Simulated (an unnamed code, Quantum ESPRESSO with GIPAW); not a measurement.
# Geometry and NMR shieldings of LiPF6

Shieldings are sensitive to bond lengths. How much do they change when the atoms of LiPF6 are relaxed?

Program: the unnamed code. Level of theory: DFT, PBEsol, plane-wave PAW, default files, scalar-relativistic, relaxation. Results are calculated unless marked as measured.

**1. Starting point**

It takes space group R-3 (No. 148, trigonal). Conventional cell: a = 4.803 Å, b = 4.803 Å, c = 12.461 Å, α = 90.00°, β = 90.00°, γ = 120.00°. Nearest to P lie 6 F at 1.62 Å. Nearest to F lie 1 P at 1.62 Å and 1 Li at 1.99 Å. Nearest to Li lie 6 F at 1.99 Å. Farther neighbours and most contacts between anions are not listed.

The unnamed code does the relaxation; the shieldings come from Quantum ESPRESSO with GIPAW.

**2. Relaxing the atoms**

The atoms that the input leaves free are moved downhill until their forces fall under the threshold; the cell stays fixed.

input.yaml reads:

```yaml
crystal:
  lattice:
    - [2.4012630203, 1.3863698512, 4.1537747338]
    - [-2.4012630203, 1.3863698512, 4.1537747338]
    - [0.0, -2.7727397023, 4.1537747338]
  atoms:
    - { symbol: P, position: [0.0, 0.0, 0.0] }
    - { symbol: F, position: [0.32608429, 0.1169386, 0.7813682] }
    - { symbol: F, position: [0.7813682, 0.32608429, 0.1169386] }
    - { symbol: F, position: [0.1169386, 0.7813682, 0.32608429] }
    - { symbol: F, position: [0.2186318, 0.67391571, 0.8830614] }
    - { symbol: F, position: [0.8830614, 0.2186318, 0.67391571] }
    - { symbol: F, position: [0.67391571, 0.8830614, 0.2186318] }
    - { symbol: Li, position: [0.5, 0.5, 0.5] }
kpoints:
  mp_grid: { grid: [4, 4, 4] }
scf:
  occupations: { method: fixed }
hamiltonian:
  xc: pbesol
relax:
  f_tol: 0.015
  max_steps: 80
output:
  forces: true
```

Started as:

```bash
$ dft run input.yaml --threads 4 --pin off --max-ram 8192MiB --backend cpu --events-out ev --progress --plain --runs-dir out
```

Numbers of over 12 decimals in the logs are rounded to 6 here.

Output:

```text
Engine: dft, x86_64-unknown-linux-gnu
Pseudopotentials: kind: paw
Pseudopotential: P, paw, valence charge 5, recommended cutoff 420 eV (normal), P.paw
Pseudopotential: F, paw, valence charge 7, recommended cutoff 420 eV (normal), F.paw
Pseudopotential: Li, paw, valence charge 3, recommended cutoff 420 eV (normal), Li.paw
Functional definition: PBEsol
  exchange = pbesol_x
  correlation = pbesol_c
Crystal: 8 atoms, lattice volume = 82.968 Å³
Basis set: ecut = 420 eV, 1627 PW (Γ), exchange–correlation on 72×72×72 points (8 copies of the dense FFT grid, shifted against one another)
Bands: 33, of which v1, the nominal top of the filled ones, is band 25 counted from 1 (24 counted from 0)
Symmetry: 6 space group operations
Space group: R-3 (ITA 148), of the structure as read, at distance tolerance 4.4e-5 Å
k-points: 14 of 64
Non-local potential: P, projectors of the file, l = 0: 2, l = 1: 2, l = 2: 2
Non-local potential: F, projectors of the file, l = 0: 2, l = 1: 2, l = 2: 1
Non-local potential: Li, projectors of the file, l = 0: 3, l = 1: 2, l = 2: 1
PAW form: soft (Blöchl's): semilocal exchange-correlation on the pseudo side does not see the compensation charge
PAW frozen core: P, regenerated for the run's functional, and the local potential with it (the file was generated under x = pbe(κ = 0.804, μ = 0.219515), c = pbe(β = 0.066725))
PAW frozen core: F, regenerated for the run's functional, and the local potential with it (the file was generated under x = pbe(κ = 0.804, μ = 0.219515), c = pbe(β = 0.066725))
PAW one-centre angular grid: P, 110 points (default); XC on 64 Gauss nodes
PAW one-centre angular grid: F, 110 points (default); XC on 64 Gauss nodes
PAW one-centre angular grid: Li, 110 points (default); XC on 64 Gauss nodes
Initial density: superposition of atomic densities (neutral atoms: chi_scale 0, normalization atom), corrected by the library's trained network
Initial wavefunctions: pseudopotential atomic-orbital guess
Functional: x = pbesol(κ = 0.804, μ = 0.123457), c = pbesol(β = 0.046)
SCF iter   1: F=—  HF=-5751.224238 eV  |F-HF|=—  |Δ(HF+E_count)|=         —  Δρ=1.47e-2  dr2=1.01e-1  ethr=1.77e-3  ⟨swp⟩=5.5  Hψ=2109  notcnv=0  defer=83
preconditioner: auto → none  [insulator: Δε(μ)=8.149 eV  Ē_g=20.936 eV  n_scr=14 (ndim 8)  ℏωp=28.2 eV  f_vac=0.131  ε∞_Penn≈2.8]
SCF iter   2: F=—  HF=-5751.194818 eV  |F-HF|=—  |Δ(HF+E_count)|=   2.94e-2  Δρ=4.39e-3  dr2=8.80e-3  ethr=2.02e-4  ⟨swp⟩=2.9  Hψ=903  notcnv=0  defer=81
SCF iter   3: F=—  HF=-5751.191876 eV  |F-HF|=—  |Δ(HF+E_count)|=   2.94e-3  Δρ=8.43e-4  dr2=2.24e-4  ethr=1.76e-5  ⟨swp⟩=3.0  Hψ=738  notcnv=0  defer=70
automatic band count: iteration 3 solves 32 bands in place of 33: the levels show a gap, and the empty bands left out lie too high to hold charge; the band table lists the bands solved (type scf.n_extra_bands for more)
SCF iter   4: F=—  HF=-5751.191950 eV  |F-HF|=—  |Δ(HF+E_count)|=   7.40e-5  Δρ=2.27e-4  dr2=1.39e-5  ethr=4.48e-7  ⟨swp⟩=2.0  Hψ=803  notcnv=0  defer=69
iter 5 did not close the SCF: its close was put off for the readings that it lacked (scf_convergence_deferred on its scf_iter line)
SCF iter   5: F=-5751.191962 eV  HF=-5751.191962 eV  |F-HF|=3.37e-7  |Δ(HF+E_count)|=   1.19e-5  Δρ=3.32e-5  dr2=2.94e-7  ethr=2.78e-8  ⟨swp⟩=2.1  Hψ=700  notcnv=0  defer=70
SCF iter   6: F=-5751.191962 eV  HF=-5751.191962 eV  |F-HF|=3.14e-10  |Δ(HF+E_count)|=   3.65e-7  Δρ=3.52e-6  dr2=4.68e-9  ethr=5.88e-10  ⟨swp⟩=2.0  Hψ=1417  notcnv=0
SCF 1 converged in 6 iterations: F = -5751.191962 eV  dr2 = 4.68e-9
  greatest PAW one-centre occupation: 1.000 electrons in one spin orbital (limit 2), on the Li atom at site 7 (counted from 0), in its partial waves of l = 0
relax step   1: F+E_penalty+E_count = -5751.19196188 eV  Δ(F+E_penalty+E_count) = +0.000e0 eV  max|allowed force component| = 1.017e-1 eV/Å  Δτ_max = 0.0000 Å  (6 SCF iters, dr2 threshold 5.63e-6 eV, accepted)
[...]
relax step   2: F+E_penalty+E_count = -5751.19376614 eV  Δ(F+E_penalty+E_count) = -1.804e-3 eV  max|allowed force component| = 6.452e-2 eV/Å  Δτ_max = 0.0062 Å  (4 SCF iters, dr2 threshold 6.46e-7 eV, accepted)
[...]
relax step   3: F+E_penalty+E_count = -5751.19617895 eV  Δ(F+E_penalty+E_count) = -2.413e-3 eV  max|allowed force component| = 4.608e-3 eV/Å  Δτ_max = 0.0272 Å  (5 SCF iters, dr2 threshold 2.60e-7 eV, accepted)
[...]
relax step   4: F+E_penalty+E_count = -5751.19617898 eV  Δ(F+E_penalty+E_count) = -3.717e-8 eV  max|allowed force component| = 4.547e-3 eV/Å  Δτ_max = 0.0000 Å  (2 SCF iters, accepted)
SCF converged after 2 iterations
Free energy (F): -5751.196179 eV
Harris-Foulkes:  -5751.196179 eV  (|F-HF|=4.88e-9)
Internal energy: -5751.196179 eV  (E = F + TS)
E sigma→0 (E₀):  -5751.196179 eV
Fermi energy:    0.508567 eV
--- Per-component energies (eV) ---
  E_band       = -405.884672
  E_kinetic    = 1346.577910
  E_local      = -4011.463798  (includes V_loc(G=0)·N_el)
  E_nonlocal   = 437.992407
  E_hartree    = 1461.731195
  E_xc         = -545.848834
  E_vxc        = -686.303816  (∫ρ·V_xc dr)
  E_paw        = -1736.940173  (= ΣΔE_a)
  E_vpaw       = -416.160327  (= ΣTr[D̂ρ^β])
  E_aug_tail   = 0.012575  (compensation charges beyond the density's cutoff)
  E_ewald      = -2703.558212
  E_core_change = 0.300752  (= ΣΔE_core)
  E_smearing   = -0.000000  (= −TS)
  E_closure    = -0.000000  (closes the sum)
  Σ components = -5751.196179   (vs F -5751.196179, Δ=0.00e0)
--- Forces (eV/Å), atoms counted from 1 ---
  atom   1  P      0.00000000    -0.00000000     0.00000000
  atom   2  F     -0.00454707    -0.00084658    -0.00126318
  atom   3  F      0.00300670    -0.00351459    -0.00126318
  atom   4  F      0.00154037     0.00436117    -0.00126318
  atom   5  F     -0.00300670     0.00351459     0.00126318
  atom   6  F     -0.00154037    -0.00436117     0.00126318
  atom   7  F      0.00454707     0.00084658     0.00126318
  atom   8  Li     0.00000000     0.00000000     0.00000000
  max |Σ_I F_I| component: 6.51e-19 eV/Å
--- Relaxed structure (4 steps of the walk, 4 accepted, 0 SCFs on fresh bases) ---
  F+E_penalty+E_count = -5751.19617898 eV   max|allowed force component| = 4.547e-3 eV/Å
  atoms:
    - { symbol: P, position: [0, -1.272213522749084e-19, 0] }
    - { symbol: F, position: [0.331767, 0.109309, 0.783706] }
    - { symbol: F, position: [0.783706, 0.331767, 0.109309] }
    - { symbol: F, position: [0.109309, 0.783706, 0.331767] }
    - { symbol: F, position: [0.216294, 0.668233, 0.890691] }
    - { symbol: F, position: [0.890691, 0.216294, 0.668233] }
    - { symbol: F, position: [0.668233, 0.890691, 0.216294] }
    - { symbol: Li, position: [0.5, 0.5, 0.500000] }
```

Elapsed: 0.89 s, on 4 threads of AMD EPYC 9R45, shared host; peak memory 0.45 GiB; 2.9 s of CPU time.

Step by step:

```csv
step,energy less that of the first step (eV),largest force component (eV/Å)
1,0.0000,0.1017
2,-0.0018,0.0645
3,-0.0042,0.0046
4,-0.0042,0.0045
```

Forces are held to the 6 operations that the run works with; a distortion that breaks them can't arise in this run.

The atoms that moved most (Å):

```csv
atom,dx,dy,dz,length
F5,0.008,-0.032,-0.002,0.033
F2,0.032,-0.009,0.002,0.033
F4,-0.024,-0.023,0.002,0.033
F7,-0.032,0.009,-0.002,0.033
F3,-0.008,0.032,0.002,0.033
F6,0.024,0.023,-0.002,0.033
```

The relaxed structure:

```cif
data_structure
_symmetry_space_group_name_H-M 'P 1'
_symmetry_Int_Tables_number 1
_cell_length_a 4.9942
_cell_length_b 4.9942
_cell_length_c 4.9942
_cell_angle_alpha 57.477
_cell_angle_beta 57.477
_cell_angle_gamma 57.477
_cell_volume 82.97
loop_
_atom_site_label
_atom_site_type_symbol
_atom_site_fract_x
_atom_site_fract_y
_atom_site_fract_z
_atom_site_occupancy
P1 P 0.00000 0.00000 0.00000 1
F2 F 0.33177 0.10931 0.78371 1
F3 F 0.78371 0.33177 0.10931 1
F4 F 0.10931 0.78371 0.33177 1
F5 F 0.21629 0.66823 0.89069 1
F6 F 0.89069 0.21629 0.66823 1
F7 F 0.66823 0.89069 0.21629 1
Li8 Li 0.50000 0.50000 0.50000 1
```

The relaxation ends 0.5 meV an atom lower, with a largest force component of 0.0045 eV/Å.

**3. Shieldings on the relaxed structure**

The current that a uniform magnetic field induces gives the shielding at each nucleus.

pw.x and gipaw.x (a patched development version of Quantum ESPRESSO), PBEsol, 55 Ry, mesh 4×4×4.

nmr.in reads:

```
&inputgipaw
  job = 'nmr'
  prefix = 'x'
  tmp_dir = './tmp/'
  restart_mode = 'from_scratch'
  verbosity = 'low'
  q_gipaw = 0.01
  spline_ps = .true.
  conv_threshold = 1.0d-14
  use_nmr_macroscopic_shape = .false.
  pawproj(1) = .true.
  pawproj(2) = .true.
  pawproj(3) = .true.
/
```

Started as:

```bash
$ mpirun -np 4 gipaw.x -in nmr.in > nmr.out
```

Output:

```text
[a note of our patched build left out]

     Parallelizing q-star over 1 images

     IMPORTANT: XC functional enforced from input :
     Exchange-correlation= PBESOL
                           (   1   4  10   8   0   0   0)
     Any further DFT definition will be discarded
     Please, verify this is what you really want

     Check: negative core charge=   -0.000003
     scalapack distributed-memory algorithm (size of sub-group:  2*  2 procs)
[...]
WARNING: some symmetry operations do not permute x, y and z, so the susceptibility and the shape term are
     wrong: all shieldings move alike (in wurtzite BN nosym gave 13 and 6 ppm more at 3 and 6 points an axis).
     Run pw.x with nosym, and raise the mesh until the susceptibility stays

     alpha_pv=     80.8094 eV

     spline_ps is .false., expect some extrapolation errors

     q-space interpolation up to    66.00 Rydberg

     GIPAW job: nmr
     NMR macroscopic correction: no
[...]
Computing the magnetic susceptibility     isolve=0    ethr=  0.1000E-13
     Starting from scratch
[...]
Total NMR chemical shifts in ppm: ---------------------------------------
     (adopting the Simpson convention for anisotropy and asymmetry)-----------

     Atom  1  P   pos: (  0.000000  0.000000  0.000000)  Total sigma:         390.04
[...]
P       1    anisotropy:     -0.02    eta:    0.0001
[...]
Atom  2  F   pos: (  0.106960 -0.312667  1.018677)  Total sigma:         207.29
[...]
F       2    anisotropy:    193.99    eta:    0.0127
[...]
Atom  3  F   pos: (  0.217298  0.248964  1.018677)  Total sigma:         207.29
[...]
Atom  4  F   pos: ( -0.324258  0.063703  1.018677)  Total sigma:         207.29
[...]
Atom  5  F   pos: ( -0.217298 -0.248964  1.476488)  Total sigma:         207.29
[...]
Atom  6  F   pos: (  0.324258 -0.063703  1.476488)  Total sigma:         207.29
[...]
Atom  7  F   pos: ( -0.106960  0.312667  1.476488)  Total sigma:         207.29
[...]
Atom  8  Li  pos: (  0.000000  0.000000  1.247582)  Total sigma:          82.18
[...]
Li      8    anisotropy:      0.39    eta:    0.0000
[...]
JOB DONE.
```

Before and after:

```csv
site,atom no.,mean bond before (Å),after (Å),σ_iso before (ppm),after (ppm)
P,1,1.616,1.620,392.7,390.0
F,2,1.804,1.814,210.1,207.3
Li,8,1.993,2.008,82.15,82.18
```

**4. Outcome**

| Quantity | Value |
| --- | --- |
| σ_iso of P | 390.0 ppm |
| σ_iso of F | 207.3 ppm |
| σ_iso of Li | 82.18 ppm |

In words: The largest change of shielding is -2.9 ppm, on F. The largest move of an atom is 0.033 Å in the cell's frame. This build of gipaw.x prints that it is not audited and that its numbers are no references by themselves. The session's other runs are not shown; 2 of its 19 runs failed.

[Banner, clock, file and message-heading lines were taken out of the pw.x and gipaw.x logs.]

[Logs are printed without paths, hosts, clocks, repeated set-up lines and the standing remarks that a program may print on its own settings, such as how far it seeks lower states.]

[Hosts, paths, dates, database ids (printed as entryN), source tags and the programs' standing remarks are cut or masked in the printed files.]

[This study's Quantum ESPRESSO runs used a patched development version (8.0dev).]
